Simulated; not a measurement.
# BP (F-43m): V_P, q = +1, part 2 of 2

How does the lattice of BP (F-43m) respond to V_P at charge +1, and which states lie at the filling edge? The model is a cell of 54 host atoms with 1 P taken out.

Plane-wave PAW DFT, r2SCAN; relaxation and single points of a defect supercell at fixed charge in a uniform background.

So far: The starting structure; Geometry, r2SCAN.

**3. Single point on the relaxed structure**

Level of this step: plane-wave PAW DFT, r2SCAN; single point of a charged defect supercell on the structure relaxed with r2SCAN; PAW set soft_1.

This run also reports how far each state near the gap is spread.

qp1.point/input.yaml

```yaml
crystal:
  checkpoint: "../qp1.relax.run"
  host: checkpoint
total_charge: 1
basis:
  ecutwfc: 500
  xc_grid: 2
hamiltonian:
  xc: r2scan
  pseudopotentials: { kind: paw, paw: { folder: soft_1 } }
kpoints:
  mp_grid: { grid: [2, 2, 2], shift: [0.5, 0.5, 0.5] }
scf:
  occupations: { method: fixed }
  max_iter: 60
output:
  forces: true
  eigenvalues: true
  charged_corrections:
    epsilon: 9.31
    static_epsilon: 9.42
    defect_position: [0.25, 0.583333, 0.583333]
  eigenstates: { localisation: true }
  populations: true
  band_densities: [{ bands: [v1, v1] }, { bands: [c1, c1] }]
  write_density: true
  write_potential: true
  volumetric_format: npy
  elf: true
checkpoint:
  read: "../qp1.relax.run"
  write: "../qp1.point.run"
  compress: false
  write_wavefunctions: false
  write_every: 100000
```

The run is started by

```
> dft run input.yaml --threads 4 --pin off --max-ram 7536MiB --backend cpu --events-out ev --progress --plain --runs-dir out
```

Numbers of over 12 decimals in the logs are rounded to 6 here.

The log of the run:

```text
[...]
crystal.checkpoint: the structure is that of <dir>, a `relax` run, at its step 6: its result, under r2scan at a charge of 1 e; 53 atoms read, 0 with a starting moment; crystal.structure_sha256 for this input is
[...]
Crystal: 53 atoms, lattice volume = 658.912 Å³
Basis set: ecut = 500 eV, 16625 PW (Γ), exchange–correlation on 144×144×144 points (8 copies of the dense FFT grid, shifted against one another)
Bands: 158, of which v1, the nominal top of the filled ones, is band 105 counted from 1 (104 counted from 0)
Symmetry: 1 space group operations
[...]
k-points: 4 of 8 (time reversal used)
[...]
SCF iter   1: F=—  HF=-23994.067203 eV  |F-HF|=—  |Δ(HF+E_count)|=         —  Δρ=7.82e-7  dr2=4.32e-9  dr2_τ=1.82e-10  ethr=6.51e-12  ⟨swp⟩=3.0  Hψ=1470  notcnv=0
[...]
SCF iter   2: F=-23994.067203 eV  HF=-23994.067203 eV  |F-HF|=1.98e-9  |Δ(HF+E_count)|=   2.70e-9  Δρ=5.15e-7  dr2=1.94e-9  dr2_τ=2.32e-11  ethr=2.06e-12  ⟨swp⟩=8.8  Hψ=2985  notcnv=0
SCF 1 converged in 2 iterations: F = -23994.067203 eV  dr2 = 1.94e-9
[...]
SCF converged after 2 iterations
Free energy (F): -23994.067203 eV
[...]
Internal energy: -23994.067203 eV  (E = F + TS)
E sigma→0 (E₀):  -23994.067203 eV
Fermi energy:    8.058006 eV
[...]
--- Forces (eV/Å), atoms counted from 1 ---
  atom   1  B      0.00051694    -0.00138515    -0.00121803
  atom   2  P      0.00472990     0.00218018    -0.00044208
  [... 1 atom left out ...]
  atom   4  P     -0.00160423    -0.00198052     0.00047240
  [... 1 atom left out ...]
  atom   6  P     -0.00220828    -0.00404534     0.00033840
  [... 1 atom left out ...]
  atom   8  P     -0.00017460     0.00221251    -0.00164823
  [... 2 atoms left out ...]
  atom  11  P      0.00348752     0.00071890    -0.00067555
  [... 4 atoms left out ...]
  atom  16  B      0.00053681     0.00004928     0.00023464
  [... 4 atoms left out ...]
  atom  21  P     -0.00338172    -0.00132485    -0.00219368
  [... 5 atoms left out ...]
  atom  27  P     -0.00106294     0.00184161     0.00384784
  atom  28  B      0.00241668     0.00048864     0.00022966
  [... 3 atoms left out ...]
  atom  32  B     -0.00226018     0.00147087     0.00288797
  [... 1 atom left out ...]
  atom  34  B     -0.00278599    -0.00216609    -0.00196528
  [... 19 atoms left out ...]
  max |Σ_I F_I| component: 4.25e-3 eV/Å
--- Charged-cell corrections in eV (Makov–Payne, q = +1.000 e, ε = 9.310 of the electrons, 9.420 with the ions) ---
[...]
E_corr1          = +0.256686  (monopole, q²α_M/2εL)
  F Makov-Payne    = n/a  (the rows are of the electrons' constant alone; dft place-levels tells what screens the charge)
[...]
--- Band table (eV) ---
[...]
[... further k-points left out ...]
--- Löwdin populations: 53 sites ---
  site symbol       q [e]
     0      B      3.5852
     1      P      4.3255
  [... 1 atom left out ...]
     3      P      4.3044
  [... 1 atom left out ...]
     5      P      4.3044
  [... 1 atom left out ...]
     7      P      4.3045
  [... 2 atoms left out ...]
    10      P      4.3032
  [... 4 atoms left out ...]
    15      B      3.4310
  [... 4 atoms left out ...]
    20      P      4.3044
  [... 5 atoms left out ...]
    26      P      4.3032
    27      B      3.4310
  [... 3 atoms left out ...]
    31      B      3.4310
  [... 1 atom left out ...]
    33      B      3.4614
  [... 19 atoms left out ...]
  spilling = 0.008387 (of n_electrons = 210.000000)
--- Band densities, each state counted as filled ---
  window                                       electrons  max residual (eV)  cut levels
  bands: [v1, v1]                               2.000000             3.1e-9           1
  bands: [c1, c1]                               2.000000             3.4e-5           0
```

It took 17 s on 4 threads of Intel Xeon Platinum 8375C at 2.90GHz (Ice Lake), shared host; peak memory 2.6 GiB.

From eigenstates.tsv, first k-point; energies on the run's zero. The participation number counts the atoms that a state is spread over, of 53; bands count from 0.

| spin | band | energy (eV) | occupation | participation | largest share on | share |
| --- | --- | --- | --- | --- | --- | --- |
| both | 99 | 7.001 | 2.00 | 47.4 | B10 | 0.03 |
| both | 100 | 7.001 | 2.00 | 47.4 | B14 | 0.03 |
| both | 101 | 7.099 | 2.00 | 44.9 | B9 | 0.04 |
| both | 102 | 7.386 | 2.00 | 10.6 | B16 | 0.15 |
| both | 103 | 7.794 | 2.00 | 45.7 | B9 | 0.03 |
| both | 104 | 7.794 | 2.00 | 45.7 | B9 | 0.03 |
| both | 105 | 9.582 | 0.00 | 6.8 | B34 | 0.36 |
| both | 106 | 9.934 | 0.00 | 11.8 | B28 | 0.20 |
| both | 107 | 9.934 | 0.00 | 11.8 | B32 | 0.25 |
| both | 108 | 10.316 | 0.00 | 44.6 | B28 | 0.06 |
| both | 109 | 10.316 | 0.00 | 44.6 | B32 | 0.06 |

Under r2SCAN at the first k-point of a 2×2×2 shifted mesh, the highest filled state is spread over 46 of 53 atoms, and the lowest empty one, 1.79 eV above it, is spread over 7 of 53 atoms.

Valence electrons by atom (Löwdin), nearest atoms first, with the excess over far atoms of the same element, which can also hold differences between inequivalent host sites (the log counts sites from 0):

| atom | distance from the centre (Å) | electrons | excess |
| --- | --- | --- | --- |
| B34 | 2.22 | 3.461 | -0.109 |
| B28 | 2.23 | 3.431 | -0.140 |
| B32 | 2.24 | 3.431 | -0.140 |
| B16 | 2.24 | 3.431 | -0.140 |
| P4 | 3.24 | 4.304 | -0.019 |
| P21 | 3.24 | 4.304 | -0.019 |
| P27 | 3.24 | 4.303 | -0.021 |
| P6 | 3.25 | 4.304 | -0.019 |

Smooth density of the highest filled band in the ac plane at fractional y = 0.583, through the centre, with atoms of P within 0.45 Å of it.

Ten steps, logarithmic in the rise over the least value, from '0' (0.02 × 1e-2 Å⁻³) to '9' (4.32 × 1e-2 Å⁻³), each cell a mean:
```
455554566654444223346676413
233444245433333112234565312
211222234431111122211234432
432233445653211244310134554
555455655565421244421235554
677666777556542134432235554
788777889865554245554345544
799888889996555456666555544
789888889998555456776665444
678888888888643246766666324
456777888887653235555455323
334567788876542344433333344
432356788876532255421111245
542135789987531245542000135
554324678987642135553210014
455544567776543234555432002
234554344444443223344443100
012344224455554212122333100
100123444555555345421122122
310014566544444467642001244
420023566532222357753100244
432124566642110246664321134
554224567653211135666543124
555444677654432223466665313
```
Columns run along a (9.8 Å), rows up along c (9.8 Å). Atoms in or near the plane, at fractional coordinates: P at (0.25, 0.25), P at (0.25, 0.92), P at (0.58, 0.25), P at (0.58, 0.58), P at (0.58, 0.92), P at (0.92, 0.25), P at (0.92, 0.58), P at (0.92, 0.92).

Smooth density of the lowest empty band in the ac plane at fractional y = 0.583, through the centre, with atoms of P within 0.45 Å of it.

Ten steps, logarithmic in the rise over the least value, from '0' (0.000 Å⁻³) to '9' (0.055 Å⁻³), each cell a mean:
```
333222566653211012345565333
211111245532111001112344212
211013333432000000000245423
543224554443210011001245534
665434665455431012100245534
787644677645542123331145534
899754679864554245554235544
899865578996444456666544544
799875457898644356767765444
578775445677764246666676323
456665544456555224544456422
234455666554433212222234333
322345678775421012210011123
332235689987641013321000013
343224679998753123332100002
233323467888764123332100001
112332334444443223321100011
000123224444443212210000001
000024544555555434210000000
000024675444555445532000000
100013566522333246654210001
221003567641011135776420001
332113567653100024677642012
333223667654210113567664223
```
Columns run along a (9.8 Å), rows up along c (9.8 Å). Atoms in or near the plane, at fractional coordinates: P at (0.25, 0.25), P at (0.25, 0.92), P at (0.58, 0.25), P at (0.58, 0.58), P at (0.58, 0.92), P at (0.92, 0.25), P at (0.92, 0.58), P at (0.92, 0.92).

Valence density in the ac plane at fractional y = 0.583, through the centre, with atoms of P within 0.45 Å of it. It is the smooth field of the valence electrons, not physical close to the nuclei.

Ten even steps from '_' (0.03 e/Å³) to '@' (0.79 e/Å³), each cell a mean:
```
**++++##@@##++%%@@**++++##@@##++%%@@**++++##@@##++%%@@
##==--++%%##..--%%##==--==%%##::--%%##==--==####::--%%
**--..::==**==--****--..::==**++--****--....--**++--++
**--..__..--**%%@@##--..__..--**@@@@**--..__..--##@@@@
**--..____..--**%%##==..____..--**%%##--..____..==##@@
++--..______..--++**++::......::==****==::......::==**
++--..________..::==++====------==++++++==--------==++
++--..__________..::==**####********++++++********####
**--..____________..::==##@@%%++%%%%**++++##@@##**%%@@
**--..________________::==####::--%%##==--==####::--%%
**--..__________________..--**==--****--..::==**++--++
##--..____________________..--**%%@@**--..__..--**%%@@
##--..______________________..--##%%##--..____..--**%%
**==::..____............____..::==****==::..__..::==**
++++==----::::--------::::::::--==++++++==----::--==++
**++****##********++++++********##****++**********##**
**++++##@@##++%%@@##++**##@@##++%%@@**++++##@@##++%%@@
##==--==%%##::--%%##++==++%%##::--%%##==--==%%##::--%%
**--..::--**++--****==::::==**++--****--..::==**++--**
**--..__..--**%%@@**--..__..--**%%@@**--..__..--**%%@@
##--..____..--**%%**--..____..--**%%**--..____..--**%%
**==::..__..::==++**==::..__..::==****==::..__..::==**
++++==--::::--==++++++==--::::--==++++++==--::::--==++
**++****##********++++****##****##****++**********##**
```
Columns run along a (9.8 Å), rows up along c (9.8 Å). Atoms in or near the plane, at fractional coordinates: P at (0.25, 0.25), P at (0.25, 0.92), P at (0.58, 0.25), P at (0.58, 0.58), P at (0.58, 0.92), P at (0.92, 0.25), P at (0.92, 0.58), P at (0.92, 0.92).

From the caveats of place-levels on the r2SCAN run of this state at a 2×2×2 shifted mesh, each cut to its opening words:

- charge +1: its alignment with the host at atomic sites is doubtful: the mean over the far sites moves by -0.1879 eV from their farther parts to their nearer, more than [...]

**4. Summary of results**

| Property | Result |
| --- | --- |
| charge | +1 |
| total moment | none, the run has no spin polarisation |
| energy gained in the first finished relaxation of this state as set up | 1.88 eV, from the randomly displaced start |
| largest displacement from the ideal sites | 0.25 Å |
| atoms nearest to the centre | B 2.22, B 2.23, B 2.24, B 2.24, P 3.24, P 3.24, P 3.24, P 3.25, P 3.25, P 3.25, P 3.25, P 3.25, P 3.25, P 3.25 Å |
| correction by place-levels, image charge and alignment (r2SCAN) | -0.22 eV |
| highest filled state at the first k-point | spread over 46 of 53 atoms |
| lowest empty state at the first k-point | 1.79 eV above it, spread over 7 of 53 atoms |

What this shows: At charge +1 the cell relaxes by 1.88 eV from its start (a figure that depends in part on that start) in its first finished relaxation; after the last one (r2SCAN) atoms stand up to 0.25 Å from the ideal sites; at the first k-point the highest filled state is spread over 46 of 53 atoms and the lowest empty one lies 1.79 eV above it. place-levels (r2SCAN) holds charge +1 at 0 μB, and puts (+2/+1) at -0.14 eV (with band filling) (no change of the lowest state) and (+1/0) at 0.68 eV above the valence top, with a gap of 1.47 eV. The energy fell by 1.880 eV from the randomly displaced start; against the sites as typed, B28 ends farthest off, by 0.25 Å, once the mean shift is taken out. Against a neutral run at the same places, place-levels reads the difference in charge as narrow (1.28 Å where it is widest against the cell, wide from 1.38 Å); the carrier so read can be that of either run. Keep in mind: r2SCAN makes the gap too small and tends to spread out bound carriers.

[Logs are printed without paths, hosts, clocks, repeated set-up lines and the standing remarks that a program may print on its own settings, such as how far it seeks lower states.]

[Hosts, paths, dates, database ids (printed as entryN), source tags and the programs' standing remarks are cut or masked in the printed files.]

[A defect's name tells the site on which it was built; relaxed atoms can leave that site.]

[For some hosts the program warned that the k-mesh of the response run may be too coarse for force constants and the static dielectric constant; such warnings are not shown here.]
